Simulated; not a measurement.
# Charge state 0 of Li_Si in SiO2 (P3_121), part 2 of 2

Wanted: the geometry of Li_Si at charge 0 in SiO2 (P3_121), and the states that it brings. We take a cell of 72 host atoms with 1 Si taken out and 1 Li put in.

Plane-wave PAW DFT, r2SCAN; relaxation and single points of a defect supercell.

So far: Starting point; Relaxation, r2SCAN.

### 3. Levels and charges at this geometry

Level of this step: plane-wave PAW DFT, r2SCAN; single point of a neutral defect supercell on the structure relaxed with r2SCAN; PAW set soft_1.

Defect states can disperse in a cell of this size, so the energy is taken again at a 2×2×2 shifted mesh, on the relaxed structure. This run also reports how far each state near the gap is spread, and the spin density at the nuclei.

The sampling is now a 2×2×2 shifted mesh.

The input, q0_M3.point/input.yaml:

```yaml
crystal:
  checkpoint: "../q0_M3.relax.run"
  host: checkpoint
basis:
  ecutwfc: 500
  xc_grid: 2
hamiltonian:
  xc: r2scan
  pseudopotentials: { kind: paw, paw: { folder: soft_1 } }
kpoints:
  mp_grid: { grid: [2, 2, 2], shift: [0.5, 0.5, 0.5] }
magnetization:
  spin_polarized: true
  initial_magnetization: 3
  spin_locking: { lock_magnetization: hard }
scf:
  occupations: { method: fermi_dirac, width: 0.01 }
  max_iter: 100
output:
  forces: true
  eigenvalues: true
  charged_corrections:
    epsilon: [2.49, 2.49, 2.52]
    static_epsilon: [4.64, 4.64, 4.86]
    defect_position: [0.265514, 0.265514, 0.5]
  eigenstates: { localisation: true }
  populations: true
  efg: {}
checkpoint:
  read: "../q0_M3.relax.run"
  write: "../q0_M3.point.run"
  compress: false
  write_wavefunctions: false
  write_every: 100000
```

Run with:

```sh
dft run input.yaml --threads 4 --pin off --max-ram 15073MiB --backend cpu --events-out ev --progress --plain --runs-dir out
```

Numbers of over 12 decimals in the logs are rounded to 6 here.

The log of the run:

```text
[...]
crystal.checkpoint: the structure is that of <dir>, a `relax` run, at its step 17: its result, under r2scan at a charge of 0 e; 72 atoms read, 0 with a starting moment; crystal.structure_sha256 for this input is
[...]
Crystal: 72 atoms, lattice volume = 908.797 Å³
Basis set: ecut = 500 eV, 23025 PW (Γ), exchange–correlation on 144×144×160 points (8 copies of the dense FFT grid, shifted against one another)
Bands: 265, of which v1, the nominal top of the filled ones, is band 192 counted from 1 (191 counted from 0)
Symmetry: 1 space group operations
[...]
k-points: 4 of 8 (time reversal used)
[...]
Stability of the state it starts from, as read at its close in the collinear treatment: not read, because the mixer in use, unlike msr1, does not test its closes by its own steps (another_mixer); its run was given moments
Starting moments: Σ|m| = 3 μB on 72 of 72 sites; this step starts from the density that it was given
[...]
SCF iter  10: F=-42277.328833 eV  HF=-42277.328833 eV  |F-HF|=2.39e-9  |Δ(HF+E_count)|=   1.21e-7  Δρ=2.27e-6 (↑1.29e-6 ↓2.27e-6)  dr2=6.21e-8  dr2_τ=6.32e-10  dr2_m=3.96e-9  M=3.000 μB ∫|m|=3.317 μB  ethr=2.61e-11  ⟨swp⟩=5.9  Hψ=8226  notcnv=0
SCF 1 converged in 10 iterations: F = -42277.328833 eV  dr2 = 6.21e-8
[...]
this state was not tested for a lower state beside it, because the mixer in use, unlike msr1, does not test its closes by its own steps (another_mixer; see scf.mixing.algorithm and scf.lower_state_search)
SCF converged after 10 iterations
Magnetization: 3.0000 μB (193.0000 up, 190.0000 down)
Absolute magnetization: 3.3170 μB (∫|ρ↑−ρ↓|, with the PAW one-centre terms)
[...]
Per-site moments (μB) at R_I (Å): [(-1.8132746122802358e-5, 0.665801), (-0.00184567, 0.662700), (-4.8953827687814564e-5, 0.663862), [... 69 left out ...]
Free energy (F): -42277.328833 eV
[...]
Internal energy: -42277.328833 eV  (E = F + TS)
E sigma→0 (E₀):  -42277.328833 eV
Fermi energy:    2.994030 (↑ 5.426993, ↓ 2.994030) eV
[...]
--- Forces (eV/Å), atoms counted from 1 ---
  atom   1  Si    -0.00089072    -0.00437465    -0.00180224
  atom   2  Si     0.00119742    -0.00232543     0.00144104
  [... 1 atom left out ...]
  atom   4  O      0.00333352    -0.00225003     0.00617074
  [... 4 atoms left out ...]
  atom   9  O      0.00218201    -0.00538121    -0.00741711
  atom  10  Li    -0.00106825     0.00641417    -0.00470106
  [... 1 atom left out ...]
  atom  12  Si     0.00410843    -0.00626572     0.00250976
  [... 1 atom left out ...]
  atom  14  O     -0.00937174     0.00267060     0.00521669
  [... 1 atom left out ...]
  atom  16  O     -0.00001260    -0.00489035    -0.00344557
  [... 13 atoms left out ...]
  atom  30  Si     0.00562854     0.00236180    -0.00909922
  [... 1 atom left out ...]
  atom  32  O     -0.00744418     0.00532754     0.00581541
  [... 5 atoms left out ...]
  atom  38  Si    -0.00930112     0.00556064     0.01087324
  [... 34 atoms left out ...]
  max |Σ_I F_I| component: 2.14e-3 eV/Å
--- PAW observables at the nuclei: V_zz in 10²¹ V/m², potentials from the cell's mean, atoms counted from 1 ---
  [... 2 lines on atoms farther from the defect left out ...]
  atom   2  Si V_zz =    -2.587825   η = 0.0916   by run symmetry: allowed
            electrostatic potential = -1354.437907 V   contact ρ = 12845.865533 e/Å³   contact ρ_s (e/Å³): all electrons -0.220726, valence -0.213890
  [... 2 lines on atoms farther from the defect left out ...]
  atom   4  O  V_zz =   +10.726605   η = 0.7373   by run symmetry: allowed
[...]
atom   9  O  V_zz =   +22.305366   η = 0.4914   by run symmetry: allowed
[...]
atom  10  Li V_zz =    +0.077918   η = 0.3505   by run symmetry: allowed
[...]
atom  12  Si V_zz =    -2.535853   η = 0.1108   by run symmetry: allowed
[...]
atom  14  O  V_zz =   +22.281837   η = 0.4927   by run symmetry: allowed
[...]
atom  16  O  V_zz =   +11.296522   η = 0.7266   by run symmetry: allowed
[...]
atom  30  Si V_zz =    -1.576684   η = 0.6361   by run symmetry: allowed
[...]
atom  32  O  V_zz =    +8.813921   η = 0.1520   by run symmetry: allowed
[...]
atom  38  Si V_zz =    -1.596952   η = 0.6522   by run symmetry: allowed
[...]
--- Band table (eV; the first three rows and the last of 8) ---
[...]
[... further k-points left out ...]
--- Löwdin populations: 72 sites ---
  site symbol       q [e]    m [muB]
     0     Si      2.1982    -0.0003
     1     Si      2.2357    -0.0178
  [... 1 atom left out ...]
     3      O      6.6936     0.5193
  [... 4 atoms left out ...]
     8      O      6.4873     0.8626
     9     Li      2.2218    -0.0100
  [... 1 atom left out ...]
    11     Si      2.2353    -0.0179
  [... 1 atom left out ...]
    13      O      6.4875     0.8620
  [... 1 atom left out ...]
    15      O      6.6876     0.5283
  [... 13 atoms left out ...]
    29     Si      2.2125    -0.0263
  [... 1 atom left out ...]
    31      O      6.7856     0.0129
  [... 5 atoms left out ...]
    37     Si      2.2123    -0.0265
  [... 34 atoms left out ...]
  spilling = 0.013322 (of n_electrons = 383.000000)
```

It took 5.2 min on 4 threads of Arm Neoverse V1, shared host; peak memory 6.2 GiB.

Under r2SCAN at a 2×2×2 shifted mesh the largest force component on this structure is 0.01 eV/Å.

From eigenstates.tsv, first k-point; energies on the run's zero. The participation number counts the atoms that a state is spread over, of 72; bands count from 0.

```csv
spin,band,energy (eV),occupation,participation,largest share on,share
down,184,1.708,1.00,33.5,O24,0.06
down,185,1.729,1.00,38.3,O68,0.05
down,186,1.779,1.00,33.2,O70,0.06
down,187,2.159,1.00,4.6,O16,0.39
down,188,2.285,1.00,3.9,O4,0.42
down,189,2.742,1.00,3.6,O4,0.37
down,190,3.247,0.00,4.8,O9,0.33
down,191,3.297,0.00,3.4,O14,0.40
down,192,3.465,0.00,4.1,O16,0.34
down,193,9.336,0.00,65.5,O61,0.02
down,194,9.997,0.00,54.4,O40,0.03
up,187,1.687,1.00,28.7,O13,0.06
up,188,1.711,1.00,34.1,O16,0.06
up,189,1.737,1.00,30.1,O4,0.09
up,190,1.772,1.00,31.3,O6,0.06
up,191,1.909,1.00,7.7,O16,0.29
up,192,1.967,1.00,6.1,O4,0.33
up,193,9.311,0.00,66.1,O61,0.02
up,194,9.968,0.00,54.2,O40,0.03
up,195,10.085,0.00,51.7,O13,0.04
up,196,10.225,0.00,62.1,O67,0.03
up,197,10.696,0.00,55.4,O34,0.03
```

Under r2SCAN at the first k-point of a 2×2×2 shifted mesh, the highest filled state is spin down, spread over 4 of 72 atoms, and the lowest empty one, 0.51 eV above it, is spin down, spread over 5 of 72 atoms.

Valence electrons by atom (Löwdin), nearest atoms first, with the excess over far atoms of the same element, which can also hold differences between inequivalent host sites (the log counts sites from 0):

```csv
atom,distance from the centre (Å),electrons,excess
Li10,0.18,2.222,-
O4,1.69,6.694,-0.097
O16,1.71,6.688,-0.103
O14,1.97,6.487,-0.303
O9,1.98,6.487,-0.303
Si2,3.03,2.236,0.037
Si12,3.04,2.235,0.036
Si30,3.25,2.213,0.014
```

The largest moments in the atoms' spheres: O9 0.62, O14 0.62, O16 0.38, O4 0.38, O35 0.05, O42 0.05 μB.

Isotropic hyperfine couplings from the contact spin densities (Fermi contact term with core polarisation, no dipolar part), the largest:

```csv
atom,isotope,distance from the centre (Å),contact spin density (e/Å³),A (MHz)
O14,17O,1.97,0.673,-20.2
O9,17O,1.98,0.673,-20.1
O4,17O,1.69,0.531,-15.9
O16,17O,1.71,0.531,-15.9
Si38,29Si,3.25,-0.313,13.8
Si30,29Si,3.25,-0.312,13.7
Si12,29Si,3.04,-0.225,9.9
Si2,29Si,3.03,-0.221,9.7
Li10,7Li,0.18,-0.0616,-5.3
O35,17O,4.10,0.124,-3.7
```

From the caveats of place-levels on the r2SCAN run of this state at a 2×2×2 shifted mesh, each cut to its opening words:

- charge 0 (3 μB): its displacements don't fall off away from the defect: farther atoms stand 0.049 Å off the host's places
- charge 0 (3 μB): flagged: stability check not made

### 4. Outcome

```
charge                                                                 : 0
total moment                                                           : 3.00 μB, locked in the input
energy gained in the first finished relaxation of this state as set up : 4.05 eV, from the randomly displaced start
largest displacement from the ideal sites                              : 0.41 Å
neighbours of Li10                                                     : O 1.81, O 1.81, O 1.86, O 1.86, Si 3.12, Si 3.13 Å
move of Li10 off its site                                              : 0.19 Å
highest filled state at the first k-point                              : spin down, spread over 4 of 72 atoms
lowest empty state at the first k-point                                : 0.51 eV above it, spin down, spread over 5 of 72 atoms
largest moment in an atom's sphere                                     : 0.62 μB on O9; 1 other comes within a tenth of that
largest contact hyperfine coupling                                     : -20 MHz (17O, O14)
```

**Reading.** At charge 0 the cell relaxes by 4.05 eV from its start (a figure that depends in part on that start) in its first finished relaxation; after the last one (r2SCAN) atoms stand up to 0.41 Å from the ideal sites; at the first k-point the highest filled state is spread over 4 of 72 atoms and the lowest empty one lies 0.51 eV above it. place-levels (r2SCAN) holds charge 0 at 3 μB (lowest) and 1 μB (0.02 eV over the lowest), and puts (+1/0) at 0.58 eV and (0/−1) at 1.81 eV above the valence top, with a gap of 6.60 eV. The energy fell by 4.049 eV from the randomly displaced start; against the sites as typed, O9 ends farthest off, by 0.41 Å, once the mean shift is taken out. Limits: r2SCAN makes the gap too small and tends to spread out bound carriers.

[Logs are printed without paths, hosts, clocks, repeated set-up lines and the standing remarks that a program may print on its own settings, such as how far it seeks lower states.]

[Hosts, paths, dates, database ids (printed as entryN), source tags and the programs' standing remarks are cut or masked in the printed files.]

[A defect's name tells the site on which it was built; relaxed atoms can leave that site.]

[For some hosts the program warned that the k-mesh of the response run may be too coarse for force constants and the static dielectric constant; such warnings are not shown here.]
